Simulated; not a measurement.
In doubt: one-shot GW on d or f shells is unsure, so the values of those runs are not to be relied on.

Related calculations, starting from Cs2AgBiBr6 (Fm-3m).

It takes space group Fm-3m (No. 225, cubic). The conventional cell has a = 11.488 Å, b = 11.488 Å, c = 11.488 Å, α = 90.00°, β = 90.00°, γ = 90.00°. Nearest to Cs lie 12 Br at 4.06 Å. Nearest to Ag lie 6 Br at 2.86 Å. Bi has 6 Br at 2.88 Å nearest. Nearest to Br lie 1 Ag at 2.86 Å and 1 Bi at 2.88 Å and 4 Cs at 4.06 Å. Farther neighbours and most contacts between anions are not listed.

```
Cs Ag Bi Br
1.0
     0.00000    5.74415    5.74415
     5.74415    0.00000    5.74415
     5.74415    5.74415    0.00000
Cs Ag Bi Br
2 1 1 6
Direct
  0.75000 0.75000 0.75000
  0.25000 0.25000 0.25000
  0.50000 0.50000 0.50000
  0.00000 0.00000 0.00000
  0.74919 0.25081 0.25081
  0.25081 0.25081 0.74919
  0.25081 0.74919 0.74919
  0.25081 0.74919 0.25081
  0.74919 0.25081 0.74919
  0.74919 0.74919 0.25081
```

The cell and positions are those that the Materials Project relaxed with its own functionals (PBE, PBE+U or r2SCAN), kept fixed. Spin-orbit coupling is left out unless a run names it.

Gaps on one mesh (2×2×2 mesh, 993 empty bands, screening to 110 eV, PAW set soft_1 files) as the start is changed. Program: an electronic-structure code.

| run | U (eV) | start gap (eV) | G0W0 gap (eV) |
| --- | --- | --- | --- |
| PBE | 0 | 1.313 | 2.309 |
| PBE+U(Ag-d,1) | 1 | 1.409 | 2.365 |
| PBE+U(Ag-d,5) | 5 | 1.662 | 2.595 |

**Question.** Fit the last column against U by a straight line and predict the withheld run, PBE+U(Ag-d,2) (U = 2). How good is the prediction?

Least squares: the means are x = 2 and y = 2.423 eV; Σ(x − x̄)(y − ȳ) = 0.7992 and Σ(x − x̄)² = 14, so the slope is 0.05709.

G0W0: 2.309 +0.0571 x eV, with an r.m.s. residual of 0.000 eV. It predicts 2.423 eV; the run gave 2.424 eV, a miss of +0.001 eV, 0 % of the range of the series. The prediction is good.

The start's gap rises by 0.07 eV per unit and the G0W0 gap by 0.06 eV, 84 % of it: G0W0 removes part of the dependence on its start, not all.

Limits: not at the basis limit; d shell near the gap, gap tends to lie low; no spin-orbit coupling; coarse k mesh.

Measured cost of this study's runs, whether or not they are used above (G0W0, Cs2AgBiBr6, 10 atoms, k-mesh 2×2×2, cutoff 420 eV, 993 empty bands, screening cutoff 110 eV, contour deformation), all on 1 × NVIDIA H100 80GB HBM3 (shared by up to 6 runs) with 2 threads of AMD EPYC 7R13 (Zen 3), shared host:

| level | runs | wall time |
| --- | --- | --- |
| PBE | 1 | 18 s |
| PBE+U | 3 | 19 s each |

[Paths, hosts, dates, memory and timing lines, banners, echoed tables and standing remarks are left out of the program output.]

[Logs are printed without paths, hosts, clocks, repeated set-up lines and the standing remarks that a program may print on its own settings, such as how far it seeks lower states.]

[Runs of the session that timed out or met a known fault of the program may be left out.]

[Cells called generated may have been cut or substituted from an entry of the Crystallography Open Database or the Materials Project.]

[Hosts, paths, dates, database ids (printed as entryN), source tags and the programs' standing remarks are cut or masked in the printed files.]
